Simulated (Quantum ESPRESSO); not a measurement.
# SrO (Fm-3m): thermal conductivity from displaced supercells, part 4 of 5

How well does the lattice of SrO conduct heat, and how do the transport settings change the answer?

Measurements to reproduce:
- thermal conductivity 12 W/m/K near room temperature (given in “Combining the AFLOW GIBBS and Elastic Libraries to efficiently and robustly screen thermo-mechanical properties of solids”, 2017, arXiv:1611.05714)
- thermal conductivity 12 W/m/K near room temperature (given in “Predicting the lattice thermal conductivity of solids by solving the Boltzmann transport equation: AFLOW - AAPL an automated, accurate and efficient framework”, 2017, arXiv:1611.05481)

Quantum ESPRESSO 7.5; DFT LDA, scalar-relativistic, plane waves, GBRV ultrasoft pseudopotentials.

So far. Step 3 (Relaxation): After the last step pw.x solved the final cell once more on a basis chosen for it, which moves the energy without moving the atoms. Step 4 (Ground state at this cell): On a basis chosen for the relaxed cell the pressure is -0.0070 GPa, small enough for phonons. The relaxed cell has a = 5.066 Å (conventional setting).

The database entry behind the starting cell differs from later determinations by our own check (about 0.5 % short), so it need not match the best structure at ambient conditions.

## (5) Zone-centre response

In a polar crystal the Born charges and ε∞ give the long-range dipole term that a finite supercell misses. They are those of this k-mesh and were not tested on a denser one; where the gap is small they converge slowly, and the LO modes with them.

The input, ph.in:

```
phonons
&INPUTPH
  prefix = 'x'
  outdir = './tmp'
  fildyn = 'x.dyn'
  tr2_ph = 1.0d-18
  epsil  = .true.
/
0.000000000 0.000000000 0.000000000
```

The input, scf.in:

```
&CONTROL
  calculation = 'scf'
  prefix      = 'x'
  outdir      = './tmp'
  pseudo_dir  = './pseudo'
  tprnfor     = .true.
  tstress     = .true.
/
&SYSTEM
  ibrav       = 0
  nat         = 2
  ntyp        = 2
  ecutwfc     = 45.0
  ecutrho     = 270.0
  occupations = 'fixed'
  nbnd        = 10
/
&ELECTRONS
  conv_thr         = 1.0d-12
  mixing_beta      = 0.7
  electron_maxstep = 100
/
ATOMIC_SPECIES
 Sr     87.6200  Sr.upf
 O      15.9990  O.upf
CELL_PARAMETERS angstrom
     0.000000000    2.533000000    2.533000000
     2.533000000    0.000000000    2.533000000
     2.533000000    2.533000000    0.000000000
ATOMIC_POSITIONS crystal
 Sr     0.500000000   0.500000000   0.500000000
 O      0.000000000   0.000000000   0.000000000
K_POINTS automatic
 8 8 8 0 0 0
```

The run is started by

```bash
$ OMP_NUM_THREADS=1 mpirun -n 8 ph.x -nk 8 -in ph.in > ph.out
```

What it wrote:

```text
[banner, memory and clock lines left out]
Program PHONON v.7.5

     ./tmp/x.save/

     IMPORTANT: XC functional enforced from input :
     Exchange-correlation= PZ
                           (   1   1   0   0   0   0   0)
     Any further DFT definition will be discarded
     Please, verify this is what you really want

     G-vector sticks info

     Check: negative core charge=   -0.000002

     negative rho (up, down):  6.582E-02 0.000E+00
     Reading collected, re-writing distributed wavefunctions in ./tmp/

     Number and degeneracy of irreps per q-point
       N         xq(1)         xq(2)         xq(3)   N irreps
       1   0.000000000   0.000000000   0.000000000       2
        3   3

     Calculation of q =    0.0000000   0.0000000   0.0000000

     phonons

     bravais-lattice index     =            0
     lattice parameter (alat)  =       6.7694  a.u.
     unit-cell volume          =     219.3472 (a.u.)^3
     number of atoms/cell      =            2
     number of atomic types    =            2
     kinetic-energy cut-off    =      45.0000  Ry
     charge density cut-off    =     270.0000  Ry
     convergence threshold     =      1.0E-18
     beta                      =       0.7000
     number of iterations used =            4
     Exchange-correlation= PZ
                           (   1   1   0   0   0   0   0)

     celldm(1)=    6.76938  celldm(2)=    0.00000  celldm(3)=    0.00000
     celldm(4)=    0.00000  celldm(5)=    0.00000  celldm(6)=    0.00000

     crystal axes: (cart. coord. in units of alat)
               a(1) = (  0.0000  0.7071  0.7071 )
               a(2) = (  0.7071  0.0000  0.7071 )
               a(3) = (  0.7071  0.7071  0.0000 )

     reciprocal axes: (cart. coord. in units 2 pi/alat)
               b(1) = ( -0.7071  0.7071  0.7071 )
               b(2) = (  0.7071 -0.7071  0.7071 )
               b(3) = (  0.7071  0.7071 -0.7071 )

     Atoms inside the unit cell:

     Cartesian axes

     site n.  atom      mass           positions (alat units)
        1  Sr     87.6200   tau(    1) = (    0.70711    0.70711    0.70711  )
        2  O      15.9990   tau(    2) = (    0.00000    0.00000    0.00000  )

     Computing dynamical matrix for
                    q = (   0.0000000   0.0000000   0.0000000 )

     49 Sym.Ops. (with q -> -q+G )

     G cutoff =  313.4023  (  16361 G-vectors)     FFT grid: ( 36, 36, 36)
     G cutoff =  208.9348  (   8873 G-vectors)  smooth grid: ( 30, 30, 30)
     number of k points=    29
                       cart. coord. in units 2pi/alat
        k(    1) = (   0.0000000   0.0000000   0.0000000), wk =   0.0039062
        k(    2) = (   0.0883883   0.0883883  -0.0883883), wk =   0.0312500
        k(    3) = (   0.1767767   0.1767767  -0.1767767), wk =   0.0312500
        k(    4) = (   0.2651650   0.2651650  -0.2651650), wk =   0.0312500
        k(    5) = (  -0.3535534  -0.3535534   0.3535534), wk =   0.0156250
        k(    6) = (   0.1767767   0.0000000   0.0000000), wk =   0.0234375
        k(    7) = (   0.2651650   0.0883883  -0.0883883), wk =   0.0937500
        k(    8) = (   0.3535534   0.1767767  -0.1767767), wk =   0.0937500
        k(    9) = (  -0.2651650  -0.4419417   0.4419417), wk =   0.0937500
        k(   10) = (  -0.1767767  -0.3535534   0.3535534), wk =   0.0937500
        k(   11) = (  -0.0883883  -0.2651650   0.2651650), wk =   0.0937500
        k(   12) = (   0.0000000  -0.1767767   0.1767767), wk =   0.0468750
        k(   13) = (   0.3535534   0.0000000   0.0000000), wk =   0.0234375
        k(   14) = (   0.4419417   0.0883883  -0.0883883), wk =   0.0937500
        k(   15) = (  -0.1767767  -0.5303301   0.5303301), wk =   0.0937500
        k(   16) = (  -0.0883883  -0.4419417   0.4419417), wk =   0.0937500
[...]
k(   22) = (   0.3535534   0.1767767   0.0000000), wk =   0.0937500
        k(   23) = (  -0.2651650  -0.4419417   0.6187184), wk =   0.1875000
        k(   24) = (  -0.1767767  -0.3535534   0.5303301), wk =   0.0937500
        k(   25) = (  -0.1767767  -0.5303301   0.7071068), wk =   0.0937500
        k(   26) = (  -0.0883883  -0.4419417   0.6187184), wk =   0.1875000
        k(   27) = (   0.0000000  -0.3535534   0.5303301), wk =   0.0937500
        k(   28) = (  -0.7071068   0.1767767  -0.0000000), wk =   0.0468750
        k(   29) = (  -0.7071068   0.3535534   0.0000000), wk =   0.0234375

     PseudoPot. # 1 for Sr read from file:
     ./pseudo/Sr.upf
     Pseudo is Ultrasoft + core correction, Zval = 10.0
     Using radial grid of  883 points,  6 beta functions with:
                l(1) =   0
                l(2) =   0
                l(3) =   1
                l(4) =   1
                l(5) =   2
                l(6) =   2
     Q(r) pseudized with  6 coefficients,  rinner =    1.400   1.400   1.400
                                                       1.400   1.400

     PseudoPot. # 2 for O  read from file:
     ./pseudo/O.upf
     Pseudo is Ultrasoft + core correction, Zval =  6.0
     Using radial grid of  737 points,  5 beta functions with:
                l(1) =   0
                l(2) =   0
                l(3) =   1
                l(4) =   1
                l(5) =   2
     Q(r) pseudized with  8 coefficients,  rinner =    0.900   0.900   0.900
                                                       0.900   0.900

     Mode symmetry, O_h (m-3m)  point group:

     Electric field:
     Dielectric constant
     Born effective charges as d Force / d E

     Atomic displacements:
     There are    2 irreducible representations

     Representation     1      3 modes -  To be done

     Representation     2      3 modes -  To be done

     Alpha used in Ewald sum =   2.7000

     negative rho (up, down):  6.582E-02 0.000E+00

     Electric Fields Calculation

      thresh= 1.000E-02 alpha_mix =  0.700 |ddv_scf|^2 =  6.360E-08

      thresh= 2.522E-05 alpha_mix =  0.700 |ddv_scf|^2 =  2.482E-09

      thresh= 4.982E-06 alpha_mix =  0.700 |ddv_scf|^2 =  7.426E-11

      thresh= 8.618E-07 alpha_mix =  0.700 |ddv_scf|^2 =  2.770E-12

      thresh= 1.664E-07 alpha_mix =  0.700 |ddv_scf|^2 =  5.420E-14

      thresh= 2.328E-08 alpha_mix =  0.700 |ddv_scf|^2 =  1.188E-16

      thresh= 1.090E-09 alpha_mix =  0.700 |ddv_scf|^2 =  6.185E-18

      thresh= 2.487E-10 alpha_mix =  0.700 |ddv_scf|^2 =  6.640E-21

     End of electric fields calculation

          Dielectric constant in cartesian axis

          (       3.873031434       0.000000000       0.000000000 )
          (       0.000000000       3.873031434       0.000000000 )
          (       0.000000000       0.000000000       3.873031434 )

          Effective charges (d Force / dE) in cartesian axis without acoustic sum rule applied (asr)

           atom    1  Sr    Mean Z*:        2.47300
      Ex  (        2.47300        0.00000        0.00000 )
      Ey  (        0.00000        2.47300        0.00000 )
      Ez  (        0.00000        0.00000        2.47300 )
           atom    2  O     Mean Z*:       -2.47549
      Ex  (       -2.47549       -0.00000       -0.00000 )
      Ey  (       -0.00000       -2.47549       -0.00000 )
      Ez  (       -0.00000       -0.00000       -2.47549 )

          Effective charges Sum: Mean:       -0.00249
             -0.00249       -0.00000       -0.00000
             -0.00000       -0.00249        0.00000
              0.00000        0.00000       -0.00249

          Effective charges (d Force / dE) in cartesian axis with asr applied:
           atom    1  Sr    Mean Z*:        2.47424
      E*x (        2.47424        0.00000        0.00000 )
      E*y (        0.00000        2.47424        0.00000 )
      E*z (        0.00000        0.00000        2.47424 )
           atom    2  O     Mean Z*:       -2.47424
      E*x (       -2.47424       -0.00000       -0.00000 )
      E*y (       -0.00000       -2.47424       -0.00000 )
      E*z (       -0.00000       -0.00000       -2.47424 )

     Representation #   1 modes #   1   2   3

     Self-consistent Calculation

      thresh= 1.000E-02 alpha_mix =  0.700 |ddv_scf|^2 =  9.863E-07

      thresh= 9.931E-05 alpha_mix =  0.700 |ddv_scf|^2 =  1.964E-08

      thresh= 1.402E-05 alpha_mix =  0.700 |ddv_scf|^2 =  2.316E-10

      thresh= 1.522E-06 alpha_mix =  0.700 |ddv_scf|^2 =  9.185E-13

      thresh= 9.584E-08 alpha_mix =  0.700 |ddv_scf|^2 =  2.591E-15

      thresh= 5.090E-09 alpha_mix =  0.700 |ddv_scf|^2 =  5.502E-17

      thresh= 7.417E-10 alpha_mix =  0.700 |ddv_scf|^2 =  2.726E-19

     End of self-consistent calculation

     Convergence has been achieved

     Representation #   2 modes #   4   5   6

     Self-consistent Calculation

      thresh= 1.000E-02 alpha_mix =  0.700 |ddv_scf|^2 =  7.316E-07

      thresh= 8.554E-05 alpha_mix =  0.700 |ddv_scf|^2 =  4.103E-08

      thresh= 2.025E-05 alpha_mix =  0.700 |ddv_scf|^2 =  6.630E-10

      thresh= 2.575E-06 alpha_mix =  0.700 |ddv_scf|^2 =  1.540E-12

      thresh= 1.241E-07 alpha_mix =  0.700 |ddv_scf|^2 =  4.370E-14

      thresh= 2.090E-08 alpha_mix =  0.700 |ddv_scf|^2 =  2.020E-16

      thresh= 1.421E-09 alpha_mix =  0.700 |ddv_scf|^2 =  5.110E-18

      thresh= 2.261E-10 alpha_mix =  0.700 |ddv_scf|^2 =  4.122E-20

     End of self-consistent calculation

     Convergence has been achieved

     Number of q in the star =    1
     List of q in the star:
          1   0.000000000   0.000000000   0.000000000

          Dielectric constant in cartesian axis

          (       3.873031434       0.000000000       0.000000000 )
          (       0.000000000       3.873031434       0.000000000 )
          (       0.000000000       0.000000000       3.873031434 )

          Effective charges (d Force / dE) in cartesian axis without acoustic sum rule applied (asr)

           atom    1  Sr    Mean Z*:        2.47300
      Ex  (        2.47300        0.00000        0.00000 )
      Ey  (        0.00000        2.47300        0.00000 )
      Ez  (        0.00000        0.00000        2.47300 )
           atom    2  O     Mean Z*:       -2.47549
      Ex  (       -2.47549       -0.00000       -0.00000 )
      Ey  (       -0.00000       -2.47549       -0.00000 )
      Ez  (       -0.00000       -0.00000       -2.47549 )

          Effective charges Sum: Mean:       -0.00249
             -0.00249       -0.00000       -0.00000
             -0.00000       -0.00249        0.00000
              0.00000        0.00000       -0.00249

          Effective charges (d Force / dE) in cartesian axis with asr applied:
           atom    1  Sr    Mean Z*:        2.47424
      E*x (        2.47424        0.00000        0.00000 )
      E*y (        0.00000        2.47424        0.00000 )
      E*z (        0.00000        0.00000        2.47424 )
           atom    2  O     Mean Z*:       -2.47424
      E*x (       -2.47424       -0.00000       -0.00000 )
      E*y (       -0.00000       -2.47424       -0.00000 )
      E*z (       -0.00000       -0.00000       -2.47424 )

     Diagonalizing the dynamical matrix

     q = (    0.000000000   0.000000000   0.000000000 )

 **************************************************************************
     freq (    1) =      -0.181424 [THz] =      -6.051668 [cm-1]
     freq (    2) =      -0.181424 [THz] =      -6.051668 [cm-1]
     freq (    3) =      -0.181424 [THz] =      -6.051668 [cm-1]
     freq (    4) =       6.514599 [THz] =     217.303646 [cm-1]
     freq (    5) =       6.514599 [THz] =     217.303646 [cm-1]
     freq (    6) =       6.514599 [THz] =     217.303646 [cm-1]
 **************************************************************************

     Mode symmetry, O_h (m-3m)  point group:

     freq (   1-   3) =         -6.1  [cm-1]   --> T_1u G_15  G_4- I
     freq (   4-   6) =        217.3  [cm-1]   --> T_1u G_15  G_4- I
```

It took 31 s on 8 MPI ranks of Arm Neoverse V2, shared host.

This step gave:

```
Γ frequencies : -6.05, -6.05, -6.05, 217.3, 217.3, 217.3 cm⁻¹ (negative: imaginary)
Γ symmetry    : T_1u G_15 G_4- I, T_1u G_15 G_4- I, T_1u G_15 G_4- I, T_1u G_15 G_4- I, T_1u G_15 G_4- I, T_1u G_15 G_4- I
```

ε∞:

```
3.87 0.00 0.00
0.00 3.87 0.00
0.00 0.00 3.87
```

Born charge (rows field, columns displacement), before the sum rule (e), principal values of the symmetric part by kind of site:

| atom | atoms with these values | low | middle | high | mean |
| --- | --- | --- | --- | --- | --- |
| Sr1 | 1 | 2.47 | 2.47 | 2.47 | 2.47 |
| O2 | 1 | -2.48 | -2.48 | -2.48 | -2.48 |

In full for Sr1:

```
2.47 0.00 0.00
0.00 2.47 0.00
0.00 0.00 2.47
```

The Born charges sum to zero within 0.0025 e; the rest is removed before use. Acoustic frequencies in this log differ from zero by the error of the sum rule, which ph.x does not impose.

(Part 4 of 5 ends here.)

[Logs are printed without paths, hosts, clocks, repeated set-up lines and the standing remarks that a program may print on its own settings, such as how far it seeks lower states.]

[Hosts, paths, dates, database ids (printed as entryN), source tags and the programs' standing remarks are cut or masked in the printed files.]

[A step with changed settings may run another functional than the one named; its input shows which.]

[Of the runs on displaced cells, only some may be shown.]
